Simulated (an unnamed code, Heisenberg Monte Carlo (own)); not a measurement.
# MnF2: checking a spin model with pencil and paper

Given the computed couplings of MnF2, work out by hand what they imply, and check the program's own numbers.

Main program and level: unnamed code; PBEsol with U = 4 eV on Mn d; plane-wave spin-polarised DFT, collinear, default PAW files, exchange couplings from one run's states.

Experimental background.

For MnF2, rutile (literature value), “Elastic and magnetic effects on the infrared phonon spectra of MnF2” (2009, arxiv:0910.3137) quotes earlier work: ordering temperature (Neel temperature) 68 K [literature value cited in the introduction].

In doubt: warnings of the run leave room for a lower electronic state (unnamed code), so energies may not be the lowest and differences between runs may mislead; couplings from runs with rigid moments are approximate, which bears on exchange couplings and what follows from them.

## Step 1: The structure

The structure is tetragonal, space group P4_2/mnm (No. 136). Conventional cell: a = 4.874 Å, b = 4.874 Å, c = 3.311 Å, α = 90.00°, β = 90.00°, γ = 90.00°. Nearest to Mn lie 6 F at 2.10 to 2.13 Å. Nearest to F lie 3 Mn at 2.10 to 2.13 Å. Farther neighbours and most contacts between anions are not listed.

Structure file:

```cif
data_structure
_symmetry_space_group_name_H-M 'P 1'
_symmetry_Int_Tables_number 1
_cell_length_a 4.8738
_cell_length_b 4.8738
_cell_length_c 3.3107
_cell_angle_alpha 90.000
_cell_angle_beta 90.000
_cell_angle_gamma 90.000
_cell_volume 78.64
loop_
_atom_site_label
_atom_site_type_symbol
_atom_site_fract_x
_atom_site_fract_y
_atom_site_fract_z
_atom_site_occupancy
Mn1 Mn 0.00000 0.00000 0.00000 1
Mn2 Mn 0.50000 0.50000 0.50000 1
F3 F 0.30530 0.30530 0.00000 1
F4 F 0.19470 0.80530 0.50000 1
F5 F 0.69470 0.69470 0.00000 1
F6 F 0.80530 0.19470 0.50000 1
```

## Step 2: Given

The input, input.yaml:

```yaml
crystal:
  lattice:
    - [4.8738, 0.0, 0.0]
    - [0.0, 4.8738, 0.0]
    - [0.0, 0.0, 3.3107]
  atoms:
    - { symbol: Mn, position: [0.0, 0.0, 0.0], spin: 4.2 }
    - { symbol: Mn, position: [0.5, 0.5, 0.5], spin: -4.2 }
    - { symbol: F, position: [0.3053, 0.3053, 0.0] }
    - { symbol: F, position: [0.1947, 0.8053, 0.5] }
    - { symbol: F, position: [0.6947, 0.6947, 0.0] }
    - { symbol: F, position: [0.8053, 0.1947, 0.5] }
magnetization:
  spin_polarized: true
kpoints:
  mp_grid: { grid: [6, 6, 10] }
  band_path:
    path:
      - [0.0, 0.0, 0.0]
      - [0.5, 0.5, 0.0]
      - [0.5, 0.5, 0.0]
      - [0.5, -0.5, 0.0]
      - [0.0, 0.0, 0.0]
      - [0.0, 0.0, 0.5]
      - [0.5, -0.5, 0.5]
    npoints: 11
hamiltonian:
  xc: pbesol
  hubbard:
    sites: [{ species: Mn, l: d, u_eff: 4.0, starting_ns: occupation_matrices }]
scf:
  occupations: { method: fermi_dirac, width: 0.02 }
  lower_state_search: "off"
output:
  write_bands: true
  eigenstates:
    nscf_kmesh: { grid: [6, 6, 10] }
    top_band: c43
    exchange_couplings: { magnetic: [{ species: Mn }] }
checkpoint:
  read: ground.run
```

Started as:

```console
> dft run input.yaml --threads 4 --pin off --max-ram 15360MiB --backend cpu --events-out ev --progress --plain --runs-dir out
```

Numbers of over 12 decimals in the logs are rounded to 6 here.

The log of the run:

```text
[...]
k-point 0 ↑: bands = [... 25 lower, 3.1278, 3.5489, 4.6857, 5.1544, 8.6735, 10.8074, 11.3220, 11.3273, ... 7 higher]
  k-point 1 ↑: bands = [... 25 lower, 3.2636, 3.5246, 4.6791, 5.0447, 8.9450, 10.8667, 11.2973, 11.3061, ... 7 higher]
  k-point 2 ↑: bands = [... 25 lower, 3.4765, 3.4929, 4.6654, 4.8020, 9.6635, 11.0139, 11.2395, 11.2503, ... 7 higher]
  k-point 77 ↓: bands = [... 25 lower, 3.3054, 3.6264, 4.3868, 4.9524, 11.0941, 11.0950, 11.3426, 11.6568, ... 7 higher]
Occupation matrices written to <dir>
[key lines of the parts left out:]
SCF converged after 13 iterations
Magnetization: 0.0000 μB (29.0000 up, 29.0000 down)
Free energy (F): -10940.530864 eV
Fermi energy:    6.961651 eV
```

It took 3.5 min on 4 threads of Arm Neoverse V2, shared host; peak memory 1.4 GiB.

This run about the antiferromagnetic state, at constrained moments, gave the couplings below. The convention is E = −Σ J_ij e_i·e_j over ordered pairs of unit vectors, so every pair counts twice and J > 0 favours parallel moments. The Mn atoms that carry the moments see the same couplings, so one of them stands for all; s is +1 for neighbours whose moment is parallel in this state and −1 for opposed ones.

```
distance (Å)  neighbours z   s  J (meV)
        3.31             2  +1    0.566
        3.82             8  -1     -1.5
```

Shells beyond 3.82 Å are left out: from this cut on the running sum stays, over the next shells, within 2.5 % of the sum out to 11.5 Å, so closeness to the program's value is partly built in; the exercise shows the formula.

## Step 3: The molecular field

In mean field each spin sees h = 2 J₀ m along its own direction, with J₀ = Σ z s J (the 2 comes from counting each pair twice). For classical unit spins m = coth x − 1/x with x = h/k_BT, which is x/3 for small x, so order sets in at k_BT = 2 J₀/3.

| distance (Å) | z × s × J | term (meV) | running J₀ (meV) | 2 J₀/3k_B (K) |
| --- | --- | --- | --- | --- |
| 3.31 | 2 × (+1) × (0.566) | 1.13 | 1.13 | 8.76 |
| 3.82 | 8 × (-1) × (-1.5) | 12 | 13.1 | 102 |

With k_B = 0.08617 meV/K: T = 2 × 13.13 / (3 × 0.08617) = 102 K. The program, summing all shells, gives 99.8 K.

## Step 4: A check against total energies

The energy of a collinear order is −Σ z s J a spin, with the signs s of that order. Summed by program over every pair out to 11.5 Å, against the free energies of self-consistent runs at a smearing of 0.02 eV (meV a magnetic atom, above «antiferro +−»; q in fractions of the reciprocal vectors of the smallest cell):

| typed order | from the couplings | self-consistent | largest moment (μB) |
| --- | --- | --- | --- |
| antiferro q=(0,1/2,0) +−+− | 11.8 | 8.92 | 4.22 |
| antiferro q=(0,0,1/2) +−+− | 14.0 | 9.54 | 4.22 |
| antiferro q=(0,1/2,1/2) +−+− | 14.0 | 9.58 | 4.22 |
| antiferro q=(1/2,1/2,1/2) +−+− | 14.3 | 9.79 | 4.22 |
| ferro ++ | 23.9 | 18.6 | 4.23 |

## Step 5: Results

```yaml
j0_from_the_table: 13.1 meV
mean_field_temperature_by_hand: 102 K
mean_field_temperature_of_the_program: 99.8 K
```

In words: The table gives J₀ = 13.1 meV and a mean-field temperature of 102 K, 1.8 % from the program's value. Summed by distance, the neighbours at 3.82 Å support the order most, with 12 meV. The couplings miss the energies of the other orders by up to 47 %; leaving out the last 1 Å of pairs moves the sums by under 0.01 meV. Fluctuations lower the estimate: 71.7 K by Tyablikov, 73.9 K by Monte Carlo (own code), smoothed heat-capacity peak and 81.9 K by its susceptibility peak, against 99.8 K in mean field.

**Limits.** The temperatures are classical; the common factor (S+1)/S = 1.4 would raise each of them and widen every miss. On simple test lattices, Monte Carlo cells of this size put the heat-capacity peak about 5 % under the transition. In sibling runs with other settings (the Hubbard U, the kind of rotation, the functional and Hund's J; 1 of 7 at rigid moments) the mean-field temperature, where this order stays the lowest by its couplings, runs from 78.1 to 221 K. This exercise is set only for crystals whose listed pairs give the program's mean-field value within 4 %, so that agreement is no test of the method. Temperatures are for classical spins of fixed length. The cell is a database entry; whether it is the phase that this substance takes at low temperature was not checked, so the results belong to this structure alone. The program's own search for lower states was off in the run that this rests on.

Computed beside measured:

```
                quantity  measured  mean field, by hand    Tyablikov  Monte Carlo (own code), smoothed heat-capacity peak  its susceptibility peak
ordering temperature (K)        68        102 (+49.4 %)  72 (+5.5 %)                                          74 (+8.7 %)             82 (+20.5 %)
```

Measured values from arxiv:0910.3137 (2009).

**Verdict.** For the ordering temperature, of the levels listed nearest comes Tyablikov (+5.5 %) and farthest mean field, by hand (+49.4 %). No cell relaxation is part of this session.

[Logs and program files are shortened in this print: banners, set-up blocks, solver, clock and traceback lines can be left out without a mark of their own.]

[Logs are printed without paths, hosts, clocks, repeated set-up lines and the standing remarks that a program may print on its own settings, such as how far it seeks lower states.]

[Hosts, paths, dates, database ids (printed as entryN), source tags and the programs' standing remarks are cut or masked in the printed files.]

[Where a cell is said to come from a database of computed structures, the database is the Materials Project.]
